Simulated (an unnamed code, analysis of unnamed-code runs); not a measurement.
## Li9S3N (Pm-3m):V_S (site 2), energy along the line between two charge states (+1/0)

How strongly does a change of charge at V_S (site 2) couple to the lattice of Li9S3N (Pm-3m)? We take a cell of 208 host atoms with 1 S taken out, with the states relaxed beforehand.

Calculated with the unnamed code; plane-wave PAW DFT, PBEsol; two charge states of a defect supercell on the line between their minima, with what follows for optical transitions and capture.

This is a report of a sequence of runs, with most program output left out.

### Step 1. Starting point

The cell holds 207 atoms: 144 Li, 47 S and 16 N. Cell: a = 15.428 Å, b = 15.428 Å, c = 15.428 Å, α = 60.0°, β = 60.0°, γ = 60.0°. It derives from Li9S3N (space group Pm-3m). Nearest the centre at fractional (0.250, 0.750, 0.500): Li83 at 2.47 Å, Li61 at 2.47 Å, Li94 at 2.47 Å, Li56 at 2.47 Å, Li79 at 2.47 Å, Li60 at 2.47 Å, Li69 at 2.48 Å, Li90 at 2.48 Å.

Screening for the image-charge correction: ε∞ = 4.54, ε0 = 11.18, from a response run on this crystal (DFPT, PBEsol) at that run's own cell.

The cell's shortest repeat is 15.4 Å.

Found beforehand by place-levels on the two relaxed states: the level (+1/0) lies 1.20 eV above the valence top of a gap of 2.37 eV (PBEsol).

### Step 2. Charge 0 at its own minimum

This point is the zero of the line: the relaxed structure of the state that holds the electron.

File cc1.q0.l0/input.yaml:

```yaml
crystal:
  lattice:
    - [0.0, 10.90945604, 10.90945604]
    - [10.90945604, 0.0, 10.90945604]
    - [10.90945604, 10.90945604, 0.0]
  atoms:
    - { symbol: Li, position: [0.05444847212, 0.33713902214, 0.05427363946] }
    - { symbol: Li, position: [0.30399713413, 0.08858008637, 0.30365274065] }
    - { symbol: Li, position: [0.05459240484, 0.05396221035, 0.05424441814] }
    - { symbol: Li, position: [0.3044988295, 0.30419339598, 0.30398071007] }
    - { symbol: Li, position: [0.19577280483, 0.19596195934, 0.19546721059] }
    - { symbol: Li, position: [0.44464496983, 0.44705253417, 0.4457561628] }
    - { symbol: Li, position: [0.19586811241, 0.41305309037, 0.19554183804] }
    - { symbol: Li, position: [0.44586642567, 0.16278626365, 0.44579838329] }
    - { symbol: Li, position: [0.1628953795, 0.44588311722, 0.44520830494] }
    - { symbol: Li, position: [0.41300366553, 0.1962169344, 0.19505153364] }
    - { symbol: Li, position: [0.05564337651, 0.05299956114, 0.33741640012] }
    - { symbol: Li, position: [0.30423716001, 0.30455160572, 0.08691304818] }
    - { symbol: Li, position: [0.12478986605, 0.12496422561, 0.12504275503] }
    - { symbol: Li, position: [0.37508085479, 0.37493626571, 0.37463526885] }
    - { symbol: Li, position: [0.08728671013, 0.30440451492, 0.30395205997] }
    - { symbol: Li, position: [0.33738894355, 0.05416415551, 0.0538543451] }
    - { symbol: Li, position: [0.19561572464, 0.19599773254, 0.41261082359] }
    - { symbol: Li, position: [0.44584363084, 0.44583363389, 0.16257834519] }
    - { symbol: S, position: [0.0004568948, -4.561556e-05, 0.24978856979] }
    - { symbol: S, position: [0.25014260496, 0.24992809991, -0.00018192867] }
    - { symbol: S, position: [0.00033735522, 0.24957032783, 0.24995477916] }
    - { symbol: S, position: [0.25019118374, -0.00028828089, 0.000121918] }
    - { symbol: S, position: [0.00014724778, 0.24989811951, -0.00013550491] }
    - { symbol: S, position: [0.25117179358, -0.00029700709, 0.25007052582] }
    - { symbol: "N", position: [0.00027100544, -0.00011023865, -0.0001683307] }
    - { symbol: "N", position: [0.25010365077, 0.25045093443, 0.24958755715] }
    - { symbol: Li, position: [0.05453927056, 0.33717575539, 0.5538738247] }
    - { symbol: Li, position: [0.304365931, 0.08691583476, 0.80424451541] }
    - { symbol: Li, position: [0.05529729527, 0.05329272124, 0.55381025365] }
    - { symbol: Li, position: [0.30470181241, 0.30394233174, 0.80404457306] }
    - { symbol: Li, position: [0.19613919808, 0.1955534003, 0.69545813486] }
    - { symbol: Li, position: [0.44566080617, 0.44606847457, 0.94544960228] }
    - { symbol: Li, position: [0.1962929534, 0.41148045867, 0.69604440672] }
    - { symbol: Li, position: [0.44583065364, 0.16283864101, 0.94542554628] }
    - { symbol: Li, position: [0.16297823741, 0.44564071628, 0.94584500297] }
    - { symbol: Li, position: [0.41299322949, 0.19542238869, 0.69559950762] }
    - { symbol: Li, position: [0.05455473288, 0.05402092033, 0.83701582403] }
    - { symbol: Li, position: [0.3046835659, 0.30406076326, 0.58702342553] }
    - { symbol: Li, position: [0.12477466859, 0.12521513318, 0.62502387501] }
    - { symbol: Li, position: [0.37551239627, 0.37502976542, 0.87454685137] }
    - { symbol: Li, position: [0.08743813054, 0.30361824632, 0.80432736299] }
    - { symbol: Li, position: [0.33730755574, 0.05420785593, 0.55430582499] }
    - { symbol: Li, position: [0.19601036524, 0.1955394463, 0.91268200697] }
    - { symbol: Li, position: [0.44483438611, 0.44677108835, 0.66222885869] }
    - { symbol: S, position: [0.00030809278, -0.00012376331, 0.74967507855] }
    - { symbol: S, position: [0.25017697161, 0.25000827534, 0.49978099284] }
    - { symbol: S, position: [0.00025452032, 0.24978182466, 0.7497725241] }
    - { symbol: S, position: [0.25106644591, -8.694598e-05, 0.49892661129] }
    - { symbol: S, position: [0.00035087481, 0.24953699915, 0.49990744787] }
    - { symbol: S, position: [0.25008911906, -0.00019428707, 0.74972223209] }
    - { symbol: "N", position: [0.00157907655, -0.00144094066, 0.49982005416] }
    - { symbol: "N", position: [0.25028221085, 0.24949397878, 0.74997994091] }
    - { symbol: Li, position: [0.05438822293, 0.83722739251, 0.05408878293] }
    - { symbol: Li, position: [0.30428160718, 0.5875027992, 0.3050051075] }
    - { symbol: Li, position: [0.05441791528, 0.55408176767, 0.05432249137] }
    - { symbol: Li, position: [0.30516913723, 0.80489716214, 0.3049863982] }
    - { symbol: Li, position: [0.19560146868, 0.69566191134, 0.19664328441] }
    - { symbol: Li, position: [0.44653764476, 0.94633326413, 0.44580874184] }
    - { symbol: Li, position: [0.19644294938, 0.91238596937, 0.19652395205] }
    - { symbol: Li, position: [0.44531817424, 0.66511239991, 0.44460601263] }
    - { symbol: Li, position: [0.1651469603, 0.94493902915, 0.44506136107] }
    - { symbol: Li, position: [0.41250352116, 0.6961970764, 0.19665157711] }
    - { symbol: Li, position: [0.05426084583, 0.55420730224, 0.33689326153] }
    - { symbol: Li, position: [0.30443655078, 0.80414575032, 0.08772997797] }
    - { symbol: Li, position: [0.12549575121, 0.62562881037, 0.12417412745] }
    - { symbol: Li, position: [0.38085486998, 0.88089848251, 0.36916080825] }
    - { symbol: Li, position: [0.08756839511, 0.80426955089, 0.30507381624] }
    - { symbol: Li, position: [0.33735705902, 0.55437229342, 0.05414580539] }
    - { symbol: Li, position: [0.19498249706, 0.69483581643, 0.41477827834] }
    - { symbol: Li, position: [0.44640503609, 0.9462274536, 0.16128140695] }
    - { symbol: S, position: [0.0002100778, 0.49995949254, 0.24980535314] }
    - { symbol: S, position: [0.25009328079, 0.74994716225, -0.00013609323] }
    - { symbol: S, position: [0.0003219488, 0.74999054774, 0.24995670724] }
    - { symbol: S, position: [0.25013095059, 0.50025320853, -0.00045423248] }
    - { symbol: S, position: [0.00039370185, 0.7499692308, -0.00049535756] }
    - { symbol: S, position: [0.25022440266, 0.50012567968, 0.25000889557] }
    - { symbol: "N", position: [-6.43965e-06, 0.49974435132, 0.00032214486] }
    - { symbol: "N", position: [0.25008215923, 0.75000377894, 0.25127582012] }
    - { symbol: Li, position: [0.05477434314, 0.83503556552, 0.55482021132] }
    - { symbol: Li, position: [0.30407899655, 0.58754735457, 0.80295209391] }
    - { symbol: Li, position: [0.05385172922, 0.55366896454, 0.55380906764] }
    - { symbol: Li, position: [0.30445129547, 0.80441629203, 0.80310032623] }
    - { symbol: Li, position: [0.19513485035, 0.6949751216, 0.6948468851] }
    - { symbol: Li, position: [0.44603265463, 0.94586532228, 0.94523378635] }
    - { symbol: Li, position: [0.19594160047, 0.91257053636, 0.6945089969] }
    - { symbol: Li, position: [0.44584144079, 0.66273303842, 0.94548990388] }
    - { symbol: Li, position: [0.16292072981, 0.94559122877, 0.94567440171] }
    - { symbol: Li, position: [0.41274917789, 0.69578604699, 0.69472296913] }
    - { symbol: Li, position: [0.05401270182, 0.55377842368, 0.8383815018] }
    - { symbol: Li, position: [0.3054950093, 0.80504860586, 0.5849502398] }
    - { symbol: Li, position: [0.11946889807, 0.61935334664, 0.63039461187] }
    - { symbol: Li, position: [0.37473367276, 0.87462547751, 0.87516226629] }
    - { symbol: Li, position: [0.08771343276, 0.80390416589, 0.80306952061] }
    - { symbol: Li, position: [0.33509260709, 0.55508717422, 0.55482618043] }
    - { symbol: Li, position: [0.19589070405, 0.69566221948, 0.91188379699] }
    - { symbol: Li, position: [0.44591382085, 0.9460363535, 0.66259982198] }
    - { symbol: S, position: [-9.979187e-05, 0.49971599979, 0.75009550505] }
    - { symbol: S, position: [0.0002214629, 0.74904725255, 0.74980654667] }
    - { symbol: S, position: [0.24918434232, 0.50002368058, 0.50072221194] }
    - { symbol: S, position: [0.00010663413, 0.7490805335, 0.50070056335] }
    - { symbol: S, position: [0.24932009533, 0.49990399406, 0.74984164226] }
    - { symbol: "N", position: [-2.429985e-05, 0.4997505358, 0.49974169459] }
    - { symbol: "N", position: [0.25017558507, 0.75001686173, 0.74845529334] }
    - { symbol: Li, position: [0.55434846659, 0.3373715652, 0.05387428214] }
    - { symbol: Li, position: [0.80468006697, 0.08710466919, 0.30409658265] }
    - { symbol: Li, position: [0.55483231637, 0.05451538325, 0.05334691253] }
    - { symbol: Li, position: [0.80427706678, 0.30420788573, 0.30412271202] }
    - { symbol: Li, position: [0.69597798933, 0.19564895308, 0.19569581399] }
    - { symbol: Li, position: [0.9457897149, 0.44548597979, 0.44556800861] }
    - { symbol: Li, position: [0.69578581126, 0.41276814278, 0.1956588269] }
    - { symbol: Li, position: [0.94670091044, 0.16209656765, 0.44538305052] }
    - { symbol: Li, position: [0.66209291234, 0.44671943098, 0.44555904363] }
    - { symbol: Li, position: [0.91293429512, 0.19560462729, 0.195715539] }
    - { symbol: Li, position: [0.55472586782, 0.05476477278, 0.33689171028] }
    - { symbol: Li, position: [0.80434669198, 0.30409233362, 0.08725047699] }
    - { symbol: Li, position: [0.62531801785, 0.12537934858, 0.124304953] }
    - { symbol: Li, position: [0.87439978643, 0.37473480363, 0.375222352] }
    - { symbol: Li, position: [0.58732064976, 0.30437407031, 0.30414324522] }
    - { symbol: Li, position: [0.83756621605, 0.05411217163, 0.05400760093] }
    - { symbol: Li, position: [0.69596477405, 0.1956197626, 0.4124720169] }
    - { symbol: Li, position: [0.94581638743, 0.44554351557, 0.16287471086] }
    - { symbol: S, position: [0.50049157794, 0.00023986839, 0.24947372183] }
    - { symbol: S, position: [0.75018726286, 0.249899697, -0.00021178478] }
    - { symbol: S, position: [0.50019447749, 0.25009179092, 0.24973224867] }
    - { symbol: S, position: [0.75033837822, -4.674447e-05, -0.00037979431] }
    - { symbol: S, position: [0.50018795873, 0.25012621741, -0.00038468647] }
    - { symbol: S, position: [0.75036033376, -0.00012517008, 0.24984734701] }
    - { symbol: "N", position: [0.50030835268, 0.00020320981, -0.00066813187] }
    - { symbol: "N", position: [0.75015764493, 0.24993788125, 0.24985250204] }
    - { symbol: Li, position: [0.55350656145, 0.33802862893, 0.55393658857] }
    - { symbol: Li, position: [0.80463816026, 0.08712519141, 0.80364437297] }
    - { symbol: Li, position: [0.55476964278, 0.05435030727, 0.55392544175] }
    - { symbol: Li, position: [0.80416679142, 0.30428421594, 0.804072758] }
    - { symbol: Li, position: [0.69584674526, 0.19580763575, 0.69546958203] }
    - { symbol: Li, position: [0.94558054555, 0.44543493667, 0.94619582176] }
    - { symbol: Li, position: [0.69586829522, 0.41277061321, 0.69529341591] }
    - { symbol: Li, position: [0.94607128393, 0.16242968251, 0.94566049218] }
    - { symbol: Li, position: [0.66270446133, 0.44592949082, 0.94563109996] }
    - { symbol: Li, position: [0.91285289012, 0.19567907253, 0.69553716727] }
    - { symbol: Li, position: [0.55458827228, 0.05450540812, 0.83668750563] }
    - { symbol: Li, position: [0.80442109201, 0.30406345959, 0.58698951019] }
    - { symbol: Li, position: [0.62557498858, 0.12554125518, 0.62430036661] }
    - { symbol: Li, position: [0.87507580469, 0.37451470094, 0.87530091965] }
    - { symbol: Li, position: [0.58741739529, 0.30438652818, 0.80378021513] }
    - { symbol: Li, position: [0.8381590592, 0.05326978399, 0.55415043717] }
    - { symbol: Li, position: [0.6960380551, 0.19557005097, 0.91225955505] }
    - { symbol: Li, position: [0.94544567131, 0.44533848314, 0.66269757507] }
    - { symbol: S, position: [0.50017809844, -2.883013e-05, 0.74978579914] }
    - { symbol: S, position: [0.75010735546, 0.25001457748, 0.49974661721] }
    - { symbol: S, position: [0.50002320049, 0.25035573761, 0.74952110798] }
    - { symbol: S, position: [0.75054245609, -0.00014819229, 0.49968542584] }
    - { symbol: S, position: [0.50005832974, 0.2503430358, 0.49975166637] }
    - { symbol: S, position: [0.75047666814, -9.371491e-05, 0.74953417722] }
    - { symbol: "N", position: [0.5003116374, 0.0002297615, 0.49987134951] }
    - { symbol: "N", position: [0.75016861578, 0.249959446, 0.74967705888] }
    - { symbol: Li, position: [0.55430854385, 0.83723535694, 0.05390959535] }
    - { symbol: Li, position: [0.80467856448, 0.58708131403, 0.30394510577] }
    - { symbol: Li, position: [0.55405095956, 0.55441534723, 0.05423896992] }
    - { symbol: Li, position: [0.80451813319, 0.80399250672, 0.30418048484] }
    - { symbol: Li, position: [0.69610183187, 0.69536404556, 0.19560942567] }
    - { symbol: Li, position: [0.94694744683, 0.94480630898, 0.44557498984] }
    - { symbol: Li, position: [0.69659862678, 0.91284523645, 0.19520586977] }
    - { symbol: Li, position: [0.94590556035, 0.66270032179, 0.44535724501] }
    - { symbol: Li, position: [0.66288564265, 0.94566214195, 0.44559568768] }
    - { symbol: Li, position: [0.91317218209, 0.6957782626, 0.19538045945] }
    - { symbol: Li, position: [0.55335082587, 0.55525378994, 0.3373242579] }
    - { symbol: Li, position: [0.80443154475, 0.8040917932, 0.08707088999] }
    - { symbol: Li, position: [0.62491556553, 0.62482093569, 0.12481722619] }
    - { symbol: Li, position: [0.87481031846, 0.87499979444, 0.37482772571] }
    - { symbol: Li, position: [0.58878495548, 0.80396746198, 0.30340935513] }
    - { symbol: Li, position: [0.83722906619, 0.55418494714, 0.05432946351] }
    - { symbol: Li, position: [0.69610156198, 0.69542985485, 0.41250987447] }
    - { symbol: Li, position: [0.94609657947, 0.94562879227, 0.16261638463] }
    - { symbol: S, position: [0.50004009694, 0.50017630898, 0.24987257601] }
    - { symbol: S, position: [0.75008944375, 0.74996257721, -0.00012914084] }
    - { symbol: S, position: [0.5000512736, 0.7508755561, 0.24987749691] }
    - { symbol: S, position: [0.75001788021, 0.49993592253, -5.579649e-05] }
    - { symbol: S, position: [0.49989279777, 0.74994282575, 0.00016949371] }
    - { symbol: S, position: [0.74983268782, 0.49997345281, 0.25013890865] }
    - { symbol: "N", position: [0.50008286066, 0.50003808702, -0.00021803832] }
    - { symbol: "N", position: [0.75062808956, 0.74984100295, 0.24959879992] }
    - { symbol: Li, position: [0.55422757553, 0.83724243762, 0.55447980582] }
    - { symbol: Li, position: [0.80380025005, 0.58711480285, 0.80440982536] }
    - { symbol: Li, position: [0.55310545414, 0.55538397331, 0.5539121942] }
    - { symbol: Li, position: [0.80414949492, 0.80444410046, 0.80412350651] }
    - { symbol: Li, position: [0.69571187715, 0.6958759062, 0.69555051768] }
    - { symbol: Li, position: [0.94614665418, 0.94560616444, 0.94544407103] }
    - { symbol: Li, position: [0.69565492391, 0.91285594882, 0.69564867466] }
    - { symbol: Li, position: [0.94580967921, 0.66258870211, 0.94600573035] }
    - { symbol: Li, position: [0.6630144221, 0.94561605613, 0.94529595403] }
    - { symbol: Li, position: [0.91161289129, 0.69606278884, 0.69604786365] }
    - { symbol: Li, position: [0.55426242451, 0.55429406205, 0.83693309854] }
    - { symbol: Li, position: [0.8041846237, 0.80449702269, 0.58708322897] }
    - { symbol: Li, position: [0.62536927855, 0.62489718502, 0.62479825867] }
    - { symbol: Li, position: [0.87523398235, 0.87492227538, 0.87511941519] }
    - { symbol: Li, position: [0.58705542088, 0.80424945051, 0.80421722814] }
    - { symbol: Li, position: [0.83732047719, 0.55425937763, 0.55386525357] }
    - { symbol: Li, position: [0.6956520778, 0.69586939419, 0.91267620745] }
    - { symbol: Li, position: [0.94705059919, 0.9445633419, 0.66236612711] }
    - { symbol: S, position: [0.49996353353, 0.50008392776, 0.74970718495] }
    - { symbol: S, position: [0.75006670843, 0.74994151901, 0.4998458521] }
    - { symbol: S, position: [0.49988041701, 0.75002084267, 0.74974234455] }
    - { symbol: S, position: [0.74979403917, 0.50006553305, 0.49979172845] }
    - { symbol: S, position: [0.50014050846, 0.75093411778, 0.49893139578] }
    - { symbol: S, position: [0.74996686628, 0.50001600158, 0.74971724185] }
    - { symbol: "N", position: [0.49867153176, 0.50148447408, 0.49976952363] }
    - { symbol: "N", position: [0.74967424094, 0.75005824924, 0.75003086722] }
  host:
    repeats: [2, 2, 2]
    atoms:
      - { symbol: Li, position: [0.10848137, 0.6745559, 0.10848137] }
      - { symbol: Li, position: [0.60848137, 0.1745559, 0.60848137] }
      # ... 24 more atoms of the perfect host
basis:
  ecutwfc: 420
  xc_grid: 2
hamiltonian:
  xc: pbesol
kpoints:
  mp_grid: { grid: [1, 1, 1] }
scf:
  occupations: { method: fermi_dirac, width: 0.01 }
  max_iter: 60
output:
  forces: true
  charged_corrections:
    epsilon: 4.54
    static_epsilon: 11.18
    defect_position: [0.25, 0.75, 0.5]
  eigenvalues: true
checkpoint:
  read: "../q0.relax_smeared.run"
  write: "../cc1.q0.l0.run"
  compress: false
  write_wavefunctions: false
  write_every: 100000
```

Run with:

```console
$ dft run input.yaml --threads 4 --pin off --max-ram 15073MiB --backend cpu --events-out ev --progress --plain --runs-dir out
```

Run time: 68 s. Hardware: 4 threads of Arm Neoverse V1, shared host; peak memory 4.1 GiB; 4.4 min of CPU time.

### Step 3. The two energy curves

To see how much energy the lattice takes up, both states are solved on one line of structures that joins their minima and runs past them.

Structures on the straight line R(λ) = R₀ + λ (R₁ − R₀), with the centre of mass held: λ = 0 is the minimum of charge 0, λ = 1 that of charge +1. Each run starts from a saved state.

One of them, charge +1, moment 1, at λ = -0.4:

cc1.qp1_M1.lm0.4/input.yaml differs from cc1.q0.l0/input.yaml in the positions (at λ = -0.4) and in:

```yaml
total_charge: 1
magnetization:
  spin_polarized: true
  initial_magnetization: 1
  spin_locking: { lock_magnetization: hard }
output:
  forces: true
  charged_corrections:
    epsilon: 4.54
    static_epsilon: 11.18
    defect_position: [0.25, 0.75, 0.5]
checkpoint:
  read: "../qp1_M1.relax_smeared.run"
  write: "../cc1.qp1_M1.lm0.4.run"
  compress: false
  write_wavefunctions: false
  write_every: 100000
```

Wall time 3.6 min (4 threads); peak memory 7.3 GiB.

One of them, charge 0, at λ = -0.4:

The input cc1.q0.lm0.4/input.yaml has the atoms of cc1.qp1_M1.lm0.4/input.yaml; these sections differ:

```yaml
checkpoint:
  read: "../q0.relax_smeared.run"
  write: "../cc1.q0.lm0.4.run"
  compress: false
  write_wavefunctions: false
  write_every: 100000
```

Left out against it: total_charge and magnetization.

It took 76 s on 4 threads; peak memory 4 GiB; 4.9 min of CPU time.

Energies over each state's lowest point (eV):

```
   λ  Q (amu½ Å)  charge +1, moment 1  charge 0
-0.4      -0.532               0.7208    0.0582
   0       0.000               0.3635    0.0000
 0.5       0.665               0.0892    0.0787
   1       1.329               0.0000    0.3024
 1.4       1.861               0.0552    0.5665
```

The 10 points took 22 min together, 87 s each at the median.

On a common scale the upper curve is charge +1 with an electron at the conduction bottom, so its minimum is set 1.16 eV (gap less level) over that of charge 0.

### Step 4. Configuration-coordinate diagram

Each curve is fitted by a parabola E = ½ Ω² Q² through its own minimum; ħΩ is the phonon energy of the one effective mode and S = relaxation energy / ħΩ its Huang–Rhys factor.

ΔQ = 1.329 amu½ Å, ΔR = 0.467 Å, so the mode's mass is 8.1 amu.

```
              state  ħΩ (meV)  relaxation energy (eV)     S  largest miss of the parabola (meV)
charge +1, moment 1      41.7                   0.364  8.73                                 3.5
           charge 0      37.2                   0.302  8.13                                11.4
```

The fit is rough: for the lower state it misses by up to 11 meV, the two points next to the minimum give ħΩ = 39 meV, and relaxation energy and ΔQ alone give 38 meV.

Move from the lower to the upper state's minimum by atom:

```
atom   x (Å)   y (Å)   z (Å)   size
Li56  -0.086  -0.086   0.057  0.134
Li94  -0.085   0.085  -0.055  0.132
Li83   0.084   0.085  -0.055  0.132
Li60  -0.084   0.085   0.053  0.131
Li61   0.081  -0.086   0.055  0.130
Li79   0.084  -0.081  -0.053  0.128
Li69  -0.082  -0.082  -0.051  0.127
Li90   0.081   0.079   0.050  0.124
Li91   0.000   0.001  -0.062  0.062
Li66  -0.003  -0.001   0.059  0.059
Li62  -0.054   0.001  -0.007  0.054
Li59   0.002  -0.052  -0.008  0.053
```

[end of part 1 of 2]

[Logs are printed without paths, hosts, clocks, repeated set-up lines and the standing remarks that a program may print on its own settings, such as how far it seeks lower states.]

[Hosts, paths, dates, database ids (printed as entryN), source tags and the programs' standing remarks are cut or masked in the printed files.]

[For some hosts the program warned that the k-mesh of the response run may be too coarse for force constants and the static dielectric constant; such warnings are not shown here.]
